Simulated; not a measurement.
**CaSe: what the settings do to the optical spectrum**

Settings are changed, step by step, from a base run on CaSe. The cell comes from an older database entry, whose edges can differ from later determinations, mostly by under a per cent.

Main program and level: unnamed code; DFT, PBEsol, plane-wave PAW, default files, scalar-relativistic, independent-particle optical response without local fields.

This is a report of a sequence of runs, with most program output left out.

The database entry behind the starting cell differs from later determinations by our own check (0.1 to 0.3 % short, probably kX units), so it need not match the best structure at ambient conditions.

**1. Set-up**

Symmetry: Fm-3m, No. 225, cubic system. The conventional cell has a = 5.912 Å, b = 5.912 Å, c = 5.912 Å, α = 90.00°, β = 90.00°, γ = 90.00°. Nearest to Se lie 6 Ca at 2.96 Å. Ca has 6 Se at 2.96 Å nearest. Farther neighbours and most contacts between anions are not listed.

Coordinates:

```cif
data_structure
_symmetry_space_group_name_H-M 'Fm-3m'
_symmetry_Int_Tables_number 225
_cell_length_a 5.9120
_cell_length_b 5.9120
_cell_length_c 5.9120
_cell_angle_alpha 90.000
_cell_angle_beta 90.000
_cell_angle_gamma 90.000
_cell_volume 206.63
loop_
_atom_site_label
_atom_site_type_symbol
_atom_site_symmetry_multiplicity
_atom_site_Wyckoff_symbol
_atom_site_fract_x
_atom_site_fract_y
_atom_site_fract_z
_atom_site_occupancy
Se1 Se 4 b 0.50000 0.00000 0.00000 1
Ca1 Ca 4 a 0.00000 0.00000 0.00000 1
```

**2. Spectrum**

The spectrum is a sum over vertical transitions between filled and empty bands at the fixed density, so many empty bands are needed.

Input file input.yaml:

```yaml
crystal:
  lattice:
    - [0.0, 2.956, 2.956]
    - [2.956, 0.0, 2.956]
    - [2.956, 2.956, 0.0]
  atoms:
    - { symbol: Se, position: [0.5, 0.5, 0.5] }
    - { symbol: Ca, position: [0.0, 0.0, 0.0] }
kpoints:
  mp_grid: { grid: [7, 7, 7] }
scf:
  occupations: { method: fixed }
hamiltonian:
  xc: pbesol
  pseudopotentials: { kind: paw }
output:
  optics:
    e_range: [0, 14]
    de: 0.05
    sigma: 0.1
    nscf_kmesh: { grid: [8, 8, 8] }
    bands: { spectra_wanted_up_to: 14 }
```

On the command line:

```bash
$ dft run input.yaml --threads 4 --pin off --max-ram 8192MiB --backend cpu --events-out ev --progress --plain --runs-dir out
```

Elapsed: 4.8 s, on 4 threads of AMD EPYC 7B13 (Zen 3), shared host; peak memory 0.69 GiB; 17 s of CPU time.

Read-outs, printed or worked out from the files:

| Quantity | Value |
| --- | --- |
| electronic dielectric constant ε∞, mean over x, y and z (by symmetry where fewer were run) | 6.319 |
| absorption onset, first axis (α over 10⁴ cm⁻¹, or the direct gap if that lies higher) | 2.882 eV |
| main peak of Im epsilon, first axis | 5.585 eV |
| photocurrent from vertical transitions in a film 500 nm thick on a perfect mirror (two passes), AM1.5G, no front reflection, all carriers collected | 2.536 mA/cm² |
| least direct gap on the mesh | 2.882 eV |
| bands summed | 31 |
| spectra valid up to | 20.19 eV |
| program's estimate of the k-sum error in Im epsilon | 0.14 % |
| electrons in the f-sum | 13.04 |

The Im ε, any direction by photon energy; read off at these points:

photon energy (eV), Im ε, any direction and a bar:
```
     2.50       0.00 
     3.00       2.16 #######
     3.50       5.79 ##################
     4.00       7.56 #######################
     4.50       8.08 #########################
     5.00       8.26 #########################
     5.50       9.32 #############################
     5.60       9.78 ##############################
     6.00       8.50 ##########################
     6.50       7.52 #######################
     7.00       7.54 #######################
     7.15       7.80 ########################
     7.50       5.68 #################
     8.00       3.13 ##########
     8.50       3.42 ##########
     9.00       1.36 ####
     9.50       1.55 #####
    10.00       1.66 #####
    10.50       2.11 ######
    11.00       2.05 ######
    11.50       2.43 #######
    12.00       0.96 ###
    12.50       0.77 ##
    13.00       0.70 ##
    13.50       0.67 ##
    14.00       0.77 ##
```

**3. Scissors of 0.4 eV**

The gap is opened by hand; the transitions move up and the static response falls.

input.yaml, as its differences from that of step 2:

```diff
@@ -20,2 +20,3 @@
     sigma: 0.1
+    scissors: 0.4
     nscf_kmesh: { grid: [8, 8, 8] }
```

It took 4.7 s on 4 threads; peak memory 0.7 GiB.

Read-outs, printed or worked out from the files:

| Item | Value |
| --- | --- |
| electronic dielectric constant ε∞, mean over x, y and z (by symmetry where fewer were run) | 5.954 |
| absorption onset, first axis (α over 10⁴ cm⁻¹, or the direct gap if that lies higher) | 3.282 eV |
| main peak of Im epsilon, first axis | 5.985 eV |
| photocurrent from vertical transitions in a film 500 nm thick on a perfect mirror (two passes), AM1.5G, no front reflection, all carriers collected | 0.8605 mA/cm² |
| least direct gap on the mesh | 3.282 eV |
| bands summed | 30 |
| spectra valid up to | 20.38 eV |
| electrons in the f-sum | 12.98 |

The runs together. The Im ε by photon energy; read off at these points:

```
photon energy (eV)  base run  scissors of 0.4 eV
              2.50         0                   0
              3.00      2.16              2.4e-5
              3.50      5.79                3.03
              4.00      7.56                6.72
              4.50      8.08                7.49
              5.00      8.26                8.13
              5.50      9.32                8.30
              5.60      9.78                8.38
              6.00      8.50                9.78
              6.50      7.52                8.52
              7.00      7.54                7.30
              7.15      7.80                6.92
              7.50      5.68                7.71
              8.00      3.13                5.26
              8.50      3.42                3.23
              9.00      1.36                3.09
              9.50      1.55                1.16
             10.00      1.66                1.56
             10.50      2.11                1.84
             11.00      2.05                2.17
             11.50      2.43                2.17
             12.00     0.960                2.07
             12.50     0.770               0.895
             13.00     0.700               0.747
             13.50     0.666               0.691
             14.00     0.769               0.660
```

ε∞ goes from 6.32 to 5.95, the least direct gap goes from 2.88 to 3.28 eV, the onset goes from 2.88 to 3.28 eV and the main peak goes from 5.59 to 5.99 eV, at about the same cost.

**4. Scissors of 0.8 eV**

A scissors shift moves all empty bands up rigidly, as a cheap stand-in for the quasiparticle correction.

input.yaml, as its differences from that of step 3:

```diff
@@ -20,3 +20,3 @@
     sigma: 0.1
-    scissors: 0.4
+    scissors: 0.8
     nscf_kmesh: { grid: [8, 8, 8] }
```

It took 4.8 s on 4 threads; peak memory 0.7 GiB; 17 s of CPU time.

Numbers from this step:

| Item | Value |
| --- | --- |
| electronic dielectric constant ε∞, mean over x, y and z (by symmetry where fewer were run) | 5.641 |
| absorption onset, first axis (α over 10⁴ cm⁻¹, or the direct gap if that lies higher) | 3.682 eV |
| main peak of Im epsilon, first axis | 6.385 eV |
| photocurrent from vertical transitions in a film 500 nm thick on a perfect mirror (two passes), AM1.5G, no front reflection, all carriers collected | 0.1999 mA/cm² |
| least direct gap on the mesh | 3.682 eV |
| spectra valid up to | 20.78 eV |

The runs together. Im ε against photon energy; read off at these points:

```
photon energy (eV)  base run  scissors of 0.8 eV
              2.50         0                   0
              3.00      2.16                   0
              3.50      5.79             0.00437
              4.00      7.56                3.73
              4.50      8.08                7.47
              5.00      8.26                7.50
              5.50      9.32                8.17
              5.60      9.78                8.20
              6.00      8.50                8.38
              6.40      7.62                9.78
              6.50      7.52                8.69
              7.00      7.54                8.21
              7.15      7.80                7.72
              7.50      5.68                6.93
              8.00      3.13                7.60
              8.50      3.42                4.58
              9.00      1.36                3.36
              9.50      1.55                2.53
             10.00      1.66                1.19
             10.50      2.11                1.56
             11.00      2.05                1.95
             11.50      2.43                2.05
             12.00     0.960                2.25
             12.50     0.770                1.74
             13.00     0.700               0.826
             13.50     0.666               0.740
             14.00     0.769               0.692
```

ε∞ goes from 6.32 to 5.64, the least direct gap goes from 2.88 to 3.68 eV, the onset goes from 2.88 to 3.68 eV and the main peak goes from 5.59 to 6.39 eV, at about the same cost.

**5. Scissors of 1.2 eV**

input.yaml, as its differences from that of step 4:

```diff
@@ -20,3 +20,3 @@
     sigma: 0.1
-    scissors: 0.8
+    scissors: 1.2
     nscf_kmesh: { grid: [8, 8, 8] }
```

The job ended after 4.7 s (4 threads; peak memory 0.68 GiB; 16 s of CPU time).

This step gave:

```
electronic dielectric constant ε∞, mean over x, y and z (by symmetry where fewer were run) : 5.369
absorption onset, first axis (α over 10⁴ cm⁻¹, or the direct gap if that lies higher)      : 4.082 eV
main peak of Im epsilon, first axis                                                        : 6.785 eV
least direct gap on the mesh                                                               : 4.082 eV
bands summed                                                                               : 29
spectra valid up to                                                                        : 19.84 eV
electrons in the f-sum                                                                     : 12.91
```

The runs together. Im ε against photon energy; read off at these points:

```
photon energy (eV)  base run  scissors of 1.2 eV
              2.50         0                   0
              3.00      2.16                   0
              3.50      5.79                   0
              4.00      7.56               0.138
              4.50      8.08                4.43
              5.00      8.26                7.65
              5.50      9.32                7.71
              5.60      9.78                7.96
              6.00      8.50                8.20
              6.50      7.52                8.52
              6.80      7.06                9.78
              7.00      7.54                7.66
              7.15      7.80                8.23
              7.50      5.68                7.87
              8.00      3.13                7.06
              8.50      3.42                6.60
              9.00      1.36                3.92
              9.50      1.55                3.28
             10.00      1.66                2.15
             10.50      2.11                1.38
             11.00      2.05                1.57
             11.50      2.43                1.86
             12.00     0.960                1.94
             12.50     0.770                2.31
             13.00     0.700                1.32
             13.50     0.666               0.786
             14.00     0.769               0.749
```

ε∞ goes from 6.32 to 5.37, the least direct gap goes from 2.88 to 4.08 eV, the onset goes from 2.88 to 4.08 eV and the main peak goes from 5.59 to 6.79 eV, at about the same cost.

**6. Scissors of 1.6 eV**

input.yaml, as its differences from that of step 5:

```diff
@@ -20,3 +20,3 @@
     sigma: 0.1
-    scissors: 1.2
+    scissors: 1.6
     nscf_kmesh: { grid: [8, 8, 8] }
```

Run time: 4.7 s. Hardware: 4 threads; peak memory 0.69 GiB; 17 s of CPU time.

This step gave:

* electronic dielectric constant ε∞, mean over x, y and z (by symmetry where fewer were run): 5.130
* absorption onset, first axis (α over 10⁴ cm⁻¹, or the direct gap if that lies higher): 4.482 eV
* main peak of Im epsilon, first axis: 7.185 eV
* least direct gap on the mesh: 4.482 eV
* spectra valid up to: 20.24 eV

The runs together. Im ε against photon energy; read off at these points:

```
photon energy (eV)  base run  scissors of 1.6 eV
              2.50         0                   0
              3.00      2.16                   0
              3.50      5.79                   0
              4.00      7.56                   0
              4.50      8.08               0.941
              5.00      8.26                5.08
              5.50      9.32                7.61
              5.60      9.78                7.56
              6.00      8.50                7.96
              6.50      7.52                8.23
              7.00      7.54                8.76
              7.15      7.80                9.68
              7.20      7.60                9.78
              7.50      5.68                7.87
              8.00      3.13                7.62
              8.50      3.42                7.44
              9.00      1.36                5.97
              9.50      1.55                3.38
             10.00      1.66                3.29
             10.50      2.11                1.76
             11.00      2.05                1.52
             11.50      2.43                1.59
             12.00     0.960                1.85
             12.50     0.770                1.95
             13.00     0.700                2.47
             13.50     0.666                1.04
             14.00     0.769               0.791
```

ε∞ goes from 6.32 to 5.13, the least direct gap goes from 2.88 to 4.48 eV, the onset goes from 2.88 to 4.48 eV and the main peak goes from 5.59 to 7.19 eV, at about the same cost.

**7. Scissors of 2 eV**

input.yaml, as its differences from that of step 6:

```diff
@@ -20,3 +20,3 @@
     sigma: 0.1
-    scissors: 1.6
+    scissors: 2.0
     nscf_kmesh: { grid: [8, 8, 8] }
```

The job ended after 4.5 s (4 threads; peak memory 0.68 GiB).

This step gave:

| Quantity | Value |
| --- | --- |
| electronic dielectric constant ε∞, mean over x, y and z (by symmetry where fewer were run) | 4.918 |
| absorption onset, first axis (α over 10⁴ cm⁻¹, or the direct gap if that lies higher) | 4.882 eV |
| main peak of Im epsilon, first axis | 7.585 eV |
| least direct gap on the mesh | 4.882 eV |
| bands summed | 28 |
| spectra valid up to | 17.16 eV |
| electrons in the f-sum | 12.82 |

The runs together. The Im ε by photon energy; read off at these points:

```
photon energy (eV)  base run  scissors of 2 eV
             2.500         0                 0
             2.750    0.0304                 0
             3.000      2.16                 0
             3.250      4.08                 0
             3.500      5.79                 0
             3.750      7.62                 0
             4.000      7.56                 0
             4.250      7.59                 0
             4.500      8.08                 0
             4.750      8.18            0.0304
             5.000      8.26              2.16
             5.250      8.44              4.08
             5.500      9.32              5.79
             5.600      9.78              6.72
             5.750      8.03              7.62
             6.000      8.50              7.56
             6.050      8.58              7.52
             6.250      8.04              7.59
             6.500      7.52              8.08
             6.750      6.92              8.18
             7.000      7.54              8.26
             7.150      7.80              8.34
             7.250      7.12              8.44
             7.500      5.68              9.32
             7.600      5.26              9.78
             7.750      4.24              8.03
             8.000      3.13              8.50
             8.250      3.33              8.04
             8.500      3.42              7.52
             8.750      2.32              6.92
             9.000      1.36              7.54
             9.250      1.27              7.12
             9.500      1.55              5.68
             9.750      1.57              4.24
            10.000      1.66              3.13
            10.250      1.93              3.33
            10.500      2.11              3.42
            10.750      1.98              2.32
            11.000      2.05              1.36
            11.250      2.28              1.27
            11.450      2.50              1.55
            11.500      2.43              1.55
            11.750      1.54              1.57
            12.000     0.960              1.66
            12.250     0.798              1.93
            12.500     0.770              2.11
            12.750     0.746              1.98
            13.000     0.700              2.05
            13.250     0.691              2.28
            13.500     0.666              2.43
            13.750     0.668              1.54
            14.000     0.769             0.960
```

ε∞ goes from 6.32 to 4.92, the least direct gap goes from 2.88 to 4.88 eV, the onset goes from 2.88 to 4.88 eV and the main peak goes from 5.59 to 7.59 eV, at about the same cost.

**8. The ladder**

Times are for 4 threads of AMD EPYC 7B13 (Zen 3), shared host. Results by setting:

```
no.                 run  absorption onset, first axis (α over 10⁴ cm⁻¹, or the direct gap if that lies higher) (eV)  electronic dielectric constant ε∞, mean over x, y and z (by symmetry where fewer were run)  main peak of Im epsilon, first axis (eV)   time  memory (GiB)
  1            spectrum                                                                                       2.882                                                                                       6.319                                     5.585  4.8 s          0.69
  2  scissors of 0.4 eV                                                                                       3.282                                                                                       5.954                                     5.985  4.7 s          0.70
  3  scissors of 0.8 eV                                                                                       3.682                                                                                       5.641                                     6.385  4.8 s          0.70
  4  scissors of 1.2 eV                                                                                       4.082                                                                                       5.369                                     6.785  4.7 s          0.68
  5  scissors of 1.6 eV                                                                                       4.482                                                                                       5.130                                     7.185  4.7 s          0.69
  6    scissors of 2 eV                                                                                       4.882                                                                                       4.918                                     7.585  4.5 s          0.68
```

**9. What came out**

* electronic dielectric constant ε∞, mean over x, y and z (by symmetry where fewer were run) (independent particles): 6.32
* absorption onset, first axis (α over 10⁴ cm⁻¹, or the direct gap if that lies higher): 2.88 eV
* main peak of Im epsilon, first axis: 5.59 eV
* photocurrent from vertical transitions in a film 500 nm thick on a perfect mirror (two passes), AM1.5G, no front reflection, all carriers collected: 2.54 mA/cm²

ε∞ moves most in “scissors of 2 eV” (-22 %), “scissors of 1.6 eV” (-19 %) and “scissors of 1.2 eV” (-15 %). Lines 0.1 eV wide carry a tail of absorption under the direct gap, past the threshold already at 2.82 eV. Across the runs of step 8 the absorption onset, first axis (α over 10⁴ cm⁻¹, or the direct gap if that lies higher) runs from 2.88 eV (spectrum) to 4.88 eV (scissors of 2 eV). Excitons and phonon-assisted transitions are missing, and so are local fields; PBEsol gaps are as a rule too small, which pulls the onset down and ε∞ up. In the base run ε includes the program's bounded estimate of what the bands above those summed add.

[Logs are printed without paths, hosts, clocks, repeated set-up lines and the standing remarks that a program may print on its own settings, such as how far it seeks lower states.]

[Hosts, paths, dates, database ids (printed as entryN), source tags and the programs' standing remarks are cut or masked in the printed files.]
